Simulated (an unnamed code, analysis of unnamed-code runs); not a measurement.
# Formation energy and levels of the substitutional impurity Tl_Si in Si (Fd-3m)

Wanted: the transition levels of a substitutional impurity in Si (Fd-3m), from a cell of 216 host atoms with 1 Si taken out and 1 Tl put in.

Calculated with the unnamed code; place-levels on r2SCAN runs: charge-transition levels and formation energies with image-charge correction and potential alignment at the atomic sites.

The experiments to compare with:

For Si, diamond cubic (unstructured n-type silicon wafer, reference for black silicon, 300 K), “Enhanced near-infrared absorber: two-step fabricated structured black silicon and its device application” (2018, pmc:6179974) gives, by absorptance spectroscopy with Tauc analysis: band gap (indirect optical gap from Tauc plot of Kubelka-Munk function) 1.12 eV [Extrapolated Tauc tangent of Kubelka-Munk function at room temperature; phonon-assisted …].

### Step 1. The starting structure

The cell holds 216 atoms: 215 Si and 1 Tl. Its edges and angles: a = 16.333 Å, b = 16.333 Å, c = 16.333 Å, α = 90.0°, β = 90.0°, γ = 90.0°. It derives from Si (space group Fd-3m). Nearest the centre at fractional (0.417, 0.417, 0.417): Tl109 at 0.00 Å, Si108 at 2.36 Å, Si107 at 2.36 Å, Si106 at 2.36 Å, Si105 at 2.36 Å, Si78 at 3.85 Å, Si31 at 3.85 Å, Si16 at 3.85 Å.

The host's dielectric constants go in as inputs: 13.32 for the electrons alone, 13.32 with the ions, computed on the host (DFPT, PBEsol, on the r2SCAN cell), and a cell off the functional's own equilibrium shifts the ionic part.

The cell's shortest repeat is 16.3 Å.

### Step 2. Charge states

Levels follow from differences of total energies between charge states, each relaxed by itself.

Each atom starts 0.05 Å or so off its site in a random direction: a symmetric start keeps its symmetry, and would miss off-centre moves and Jahn–Teller distortions. Forces are taken at the zone centre alone. The cell holds 1 electron fewer than the neutral one, with a uniform background that keeps it neutral on the whole.

The sampling was tested on the host first: at the k-points planned (1x1x1 Gamma-centred) its energy lies 0.013 eV an atom from the dense-mesh value, under the bound of 0.02 eV set for this test; that bounds the host's error, not the defect's.

One of the inputs; charge, spin and start change from state to state.

File qp1.relax_smeared/input.yaml:

```yaml
crystal:
  lattice:
    - [16.33273869, 0.0, 0.0]
    - [0.0, 16.33273869, 0.0]
    - [0.0, 0.0, 16.33273869]
  atoms:
    - { symbol: Si, position: [0.0, 0.0, 0.0] }
    - { symbol: Si, position: [0.0, 0.16666667, 0.16666667] }
[... 13 atom lines left out ...]
    - { symbol: Si, position: [0.25, 0.25, 0.41666667] }
[... 14 atom lines left out ...]
    - { symbol: Si, position: [0.25, 0.41666667, 0.25] }
[... 7 atom lines left out ...]
    - { symbol: Si, position: [0.25, 0.41666667, 0.58333333] }
    - { symbol: Si, position: [0.25, 0.58333333, 0.41666667] }
[... 37 atom lines left out ...]
    - { symbol: Si, position: [0.41666667, 0.25, 0.25] }
[... 3 atom lines left out ...]
    - { symbol: Si, position: [0.33333333, 0.16666667, 0.5] }
[... 1 atom line left out ...]
    - { symbol: Si, position: [0.5, 0.16666667, 0.33333333] }
[... 1 atom line left out ...]
    - { symbol: Si, position: [0.41666667, 0.25, 0.58333333] }
[... 1 atom line left out ...]
    - { symbol: Si, position: [0.58333333, 0.25, 0.41666667] }
[... 9 atom lines left out ...]
    - { symbol: Si, position: [0.33333333, 0.5, 0.16666667] }
[... 3 atom lines left out ...]
    - { symbol: Si, position: [0.41666667, 0.58333333, 0.25] }
    - { symbol: Si, position: [0.58333333, 0.41666667, 0.25] }
[... 1 atom line left out ...]
    - { symbol: Si, position: [0.33333333, 0.33333333, 0.33333333] }
    - { symbol: Si, position: [0.33333333, 0.5, 0.5] }
    - { symbol: Si, position: [0.5, 0.33333333, 0.5] }
    - { symbol: Si, position: [0.5, 0.5, 0.33333333] }
    - { symbol: Tl, position: [0.41666667, 0.41666667, 0.41666667] }
    - { symbol: Si, position: [0.41666667, 0.58333333, 0.58333333] }
    - { symbol: Si, position: [0.58333333, 0.41666667, 0.58333333] }
    - { symbol: Si, position: [0.58333333, 0.58333333, 0.41666667] }
[... 103 atom lines left out ...]
    - { symbol: Si, position: [0.91666667, 0.91666667, 0.75] }
  host:
    repeats: [3, 3, 3]
    atoms:
      - { symbol: Si, position: [0.0, 0.0, 0.0] }
      - { symbol: Si, position: [0.0, 0.5, 0.5] }
      # ... 6 more atoms of the perfect host
total_charge: 1
basis:
  ecutwfc: 500
  xc_grid: 2
hamiltonian:
  xc: r2scan
kpoints:
  mp_grid: { grid: [1, 1, 1] }
scf:
  occupations: { method: fermi_dirac, width: 0.01 }
  max_iter: 100
output:
  forces: true
  charged_corrections:
    epsilon: 13.32
    static_epsilon: 13.32
    defect_position: [0.416667, 0.416667, 0.416667]
relax:
  f_tol: 0.01
  max_steps: 80
  random_displacement: { amplitude: 0.05, seed: 3474 }
checkpoint:
  write: "../qp1.relax_smeared.run"
  compress: false
  write_wavefunctions: true
  write_every: 100000
```

On the command line:

```
$ dft run input.yaml --threads 12 --pin off --max-ram 56524MiB --backend cuda --events-out ev --progress --plain --runs-dir out
```

The run of this state that the levels use, under r2SCAN:

File qp1.point/input.yaml:

```yaml
crystal:
  checkpoint: "../qp1.relax_smeared.run"
  host: checkpoint
total_charge: 1
basis:
  ecutwfc: 500
  xc_grid: 2
hamiltonian:
  xc: r2scan
kpoints:
  mp_grid: { grid: [1, 1, 1] }
scf:
  occupations: { method: fermi_dirac, width: 0.01 }
  max_iter: 100
output:
  forces: true
  eigenvalues: true
  charged_corrections:
    epsilon: 13.32
    static_epsilon: 13.32
    defect_position: [0.416667, 0.416667, 0.416667]
  eigenstates: { localisation: true }
  populations: true
  band_densities: [{ bands: [v1, v1] }, { bands: [c1, c1] }]
  write_density: true
  write_potential: true
  volumetric_format: npy
checkpoint:
  read: "../qp1.relax_smeared.run"
  write: "../qp1.point.run"
  compress: false
  write_wavefunctions: false
  write_every: 100000
```

Relaxations under r2SCAN at the zone centre alone; times on 1 × NVIDIA GB200 with 12 threads of Arm Neoverse V2, shared host:

| charge | moment (μB) | occupations | outcome | steps | largest displacement against the far atoms (Å) | time |
| --- | --- | --- | --- | --- | --- | --- |
| 0 | 1 | fermi-dirac | converged | 5 | 0.19 | 37 s |
| +1 | 0 | fermi-dirac | converged | 5 | 0.20 | 20 s |
| +1 | 2 | fermi-dirac | converged | 7 | 0.19 | 49 s |

Single points under r2SCAN at the zone centre alone; times on 1 × NVIDIA GB200 with 12 threads of Arm Neoverse V2, shared host:

| charge | moment (μB) | occupations | outcome | time |
| --- | --- | --- | --- | --- |
| 0 | 1 | fermi-dirac | converged | 24 s |
| +1 | 0 | fermi-dirac | converged | 6.4 s |
| +1 | 2 | fermi-dirac | converged | 26 s |

Distances (Å) from Tl109 to the nearest atoms after relaxation with r2SCAN:

| charge | moment (μB) | 1. | 2. | 3. | 4. | 5. | 6. |
| --- | --- | --- | --- | --- | --- | --- | --- |
| 0 | 1 | Si 2.53 | Si 2.53 | Si 2.53 | Si 2.58 | Si 3.85 | Si 3.85 |
| +1 | 0 | Si 2.52 | Si 2.53 | Si 2.53 | Si 2.61 | Si 3.84 | Si 3.84 |
| +1 | 2 | Si 2.52 | Si 2.56 | Si 2.56 | Si 2.56 | Si 3.88 | Si 3.88 |

### Step 3. Levels against the band edges, r2SCAN

A charged cell interacts with its images and the background, and its potential has another zero than the host's. place-levels removes the first by a point-charge model, screened by the static dielectric constant since the ions have relaxed around the charge, and the second by comparing potentials at atoms far from the defect.

The host is a run of the defect-free crystal in the same cutoffs, grids and k-points, so that basis and sampling errors cancel in part in the differences. The host is run in a cell of 8 atoms on a matching mesh. Its band edges are searched through the zone by a band path, so the gap is smaller than, or equal to, that on the mesh. Chemical potentials are energies per atom of Si (diamond) and Tl (hcp), run with the same functional and cutoff.

File levels.point.yaml:

```yaml
host:
  run: host.point.run
states: [q0_M1.point.run, qp1.point.run, qp1_M2.point.run]
geometry_from:
  q0_M1.point.run: q0_M1.relax_smeared.run
  qp1.point.run: qp1.relax_smeared.run
  qp1_M2.point.run: qp1_M2.relax_smeared.run
chemical_potentials:
  Si:
    energy: -639.066011
    dataset: "<sha256 of the dataset>"
  Tl:
    energy: -11458.589793
    dataset: "<sha256 of the dataset>"
epsilon: 13.32
static_epsilon: 13.32
vertical:
  - { from: qp1.point.run, to: qp1.point_neutral.run }
  - { from: qp1_M2.point.run, to: qp1_M2.point_neutral.run }
```

On the command line:

```
$ dft place-levels levels.point.yaml -- --threads 12 --pin off --max-ram 56524MiB --backend cuda --max-vram 157GiB
```

Numbers of over 12 decimals in the logs are rounded to 6 here.

The program printed:

```text
[... repeated set-up lines and file paths are left out, and long positions are rounded to six places ...]
(+1/0) 0.072 eV above the valence edge, 0.695 eV under the conduction edge
formation energy of charge +1: +2.122 eV with the Fermi level at the valence edge
formation energy of charge 0: +2.194 eV with the Fermi level at the valence edge
vertical +1 to 0: no energy, since no alignment is typed
  the change from vertical[0].from (qp1.point.run) to vertical[0].to (qp1.point_neutral.run): by its potential at epsilon 13.32 it stands at 0.455 0.459 0.380, with an rms radius of about 9.5 Å (5.5 5.5 5.5 Å across the planes of the cell's vectors); [...]
vertical +1 to 0: no energy, since no alignment is typed
  the change from vertical[1].from (qp1_M2.point.run) to vertical[1].to (qp1_M2.point_neutral.run): by its potential at epsilon 13.32 it stands at 0.439 0.393 0.395, with an rms radius of about 7.8 Å (4.5 4.5 4.5 Å across the planes of the cell's vectors); [...]
  edges by r2scan, gap 0.767 eV; the host is sampled to repeats of 16.33 Å
  the defect's cells are sampled to repeats of 16.33 Å, like sampling
  charge +1: -148858.9519 eV with its correction of +0.077 eV, at epsilon 13.32, aligned at sites: -0.0168 eV, mean over 93 atomic sites at or beyond 8.17 Å from the defect at [0.4167, 0.4167, 0.4167], with +0.000000 for the charge's moments and without [...]
  states[2] (qp1_M2.point.run): levels filled in part (TS 0.005 eV): its energy is of no whole electron's
  charge 0: +0.000 eV for its dipole among its images, +0.000 omitted
  states[0] (q0_M1.point.run): levels filled in part (TS 0.002 eV): its energy is of no whole electron's
  charge +1: states[1] (qp1.point.run) stands 0.001 eV higher, with a moment of 0.00 μB against 2.00
  states[1] (qp1.point.run): levels filled in part (TS 0.010 eV): its energy is of no whole electron's
  of states[2] (qp1_M2.point.run): it parts from the run at its places by a charge that spreads by about 4.5 Å along one vector (2.8 Å or more is wide), by its potential at epsilon 13.32, taken for that of held ions (one typed too small widens it), where the [...]
  of states[0] (q0_M1.point.run): its only k-point is the zone centre, where a defect's energies can be off by tenths of an eV or more: see "From the zone centre to a mesh" in the quickstart; stability_check_not_made
  of states[1] (qp1.point.run): it parts from the run at its places by a charge that spreads by about 5.5 Å along one vector (2.8 Å or more is wide), by its potential at epsilon 13.32, taken for that of held ions (one typed too small widens it), where the [...]
  vertical[0].from (qp1.point.run): levels filled in part (TS 0.010 eV): its energy is of no whole electron's
  of vertical[0].from (qp1.point.run): its only k-point is the zone centre, where a defect's energies can be off by tenths of an eV or more: see "From the zone centre to a mesh" in the quickstart; [...]
  of vertical[0].to (qp1.point_neutral.run): its only k-point is the zone centre, where a defect's energies can be off by tenths of an eV or more: see "From the zone centre to a mesh" in the quickstart; stability_check_not_made
  vertical[1].from (qp1_M2.point.run): levels filled in part (TS 0.005 eV): its energy is of no whole electron's
  of vertical[1].from (qp1_M2.point.run): its only k-point is the zone centre, where a defect's energies can be off by tenths of an eV or more: see "From the zone centre to a mesh" in the quickstart; stability_check_not_made; [...]
```

Wall time 0.9 s (12 threads of Arm Neoverse V2, shared host).

Levels between the charges placed, in eV above the valence top:

|  | gap (eV) | (+1/0) |
| --- | --- | --- |
| r2SCAN | 0.77 | 0.07 |

Corrections by state:

| charge | moment (μB) | image terms and alignment (eV) | band filling (eV) | ε used | over the lowest of its charge, as the program ranks them, band filling apart (eV) |
| --- | --- | --- | --- | --- | --- |
| +1 | 2.0 | 0.077 | - | 13.32 | 0.000 |
| 0 | 1.0 | 0.000 | - | - | 0.000 |
| +1 | 0.0 | 0.074 | - | 13.32 | 0.001 |

The charged structures listed were also run neutral, and place-levels reads from each pair, by the potential or the spins, how wide the charge is by which they differ; that can be the carrier of either run.

| charge | rms radius (Å) | spread where it is widest against the cell (Å) | wide from (Å) | reading |
| --- | --- | --- | --- | --- |
| +1 | 7.8 | 4.53 | 2.83 | wide |

The neutral runs of these pairs need not share the spin of the lowest neutral state, and very wide values only mean spread over the cell.

From the program's caveats on the states, each cut to its opening words:

- charge +1 (2 μB): it parts from the run at its places by a charge that spreads by about 4.5 Å along one vector (2.8 Å or more is wide), by its potential at epsilon 13.32, taken [...]
- charge +1 (2 μB), 0 (1 μB), +1: its only k-point is the zone centre, where a defect's energies can be off by tenths of an eV or more
- charge +1 (2 μB), 0 (1 μB): flagged: stability check not made
- charge +1: it parts from the run at its places by a charge that spreads by about 5.5 Å along one vector (2.8 Å or more is wide), by its potential at epsilon 13.32, taken [...]

Formation energies (eV), elemental references (Δμ(Si) = 0.00 eV, Δμ(Tl) = 0.00 eV):

| charge | Fermi level at the valence top | at the conduction bottom |
| --- | --- | --- |
| +1 | 2.12 | 2.89 |
| 0 | 2.19 | 2.19 |

### Step 4. What came out

```
gap of the host                                                             : 0.77 eV (r2SCAN)
level (plus 1/0)                                                            : 0.07 eV above the valence top
lowest of the charges placed, just above the valence top (0.02 eV)          : +1
lowest of the charges placed, just below the conduction bottom (0.02 eV)    : 0
lowest formation energy at mid-gap of the charges run, elemental references : 2.19 eV
```

Of the charges placed (0 and +1), the lowest changes at 0.07 eV (+1/0) above the valence top, in a gap of 0.77 eV. (+1/0) lies nearer to a band edge than the share of the finite-size correction in it (0.08 eV), and that correction holds for a localised charge alone. (+1/0) lies 0.07 eV from a band edge, less than the doubt on such levels. Charges above +1 and below 0 were not placed, so these runs say nothing of levels that involve them. States placed: +1 at 2 μB and 0 μB; 0 at 1 μB. Other spin states or structures, where not listed, weren't placed. Tl is taken at its element; compounds, which aren't counted here, bound the chemical potentials and would shift these formation energies. Keep in mind: r2SCAN makes the gap too small and tends to spread out bound carriers; spin–orbit coupling, which can matter with heavy atoms, is left out.

Computed beside measured:

| quantity | measured | r2SCAN |
| --- | --- | --- |
| band gap (least gap of the host) (eV) | 1.12 | 0.77 (-0.35 eV) |

Measured values from pmc:6179974 (2018).

How well it matches: The band gap is off by -0.35 eV: fair agreement. Local and semilocal functionals usually give gaps below the measured ones. An optical gap can lie under the band gap by the exciton's binding. Zero-point and thermal motion shift the measured gap.

[Logs are printed without paths, hosts, clocks, repeated set-up lines and the standing remarks that a program may print on its own settings, such as how far it seeks lower states.]

[Hosts, paths, dates, database ids (printed as entryN), source tags and the programs' standing remarks are cut or masked in the printed files.]

[Where a table of states has a column of steps, it counts the stored structures, which are thinned; the runs took as many ionic steps or more.]

[A defect's name tells the site on which it was built; relaxed atoms can leave that site.]

[For some hosts the program warned that the k-mesh of the response run may be too coarse for force constants and the static dielectric constant; such warnings are not shown here.]
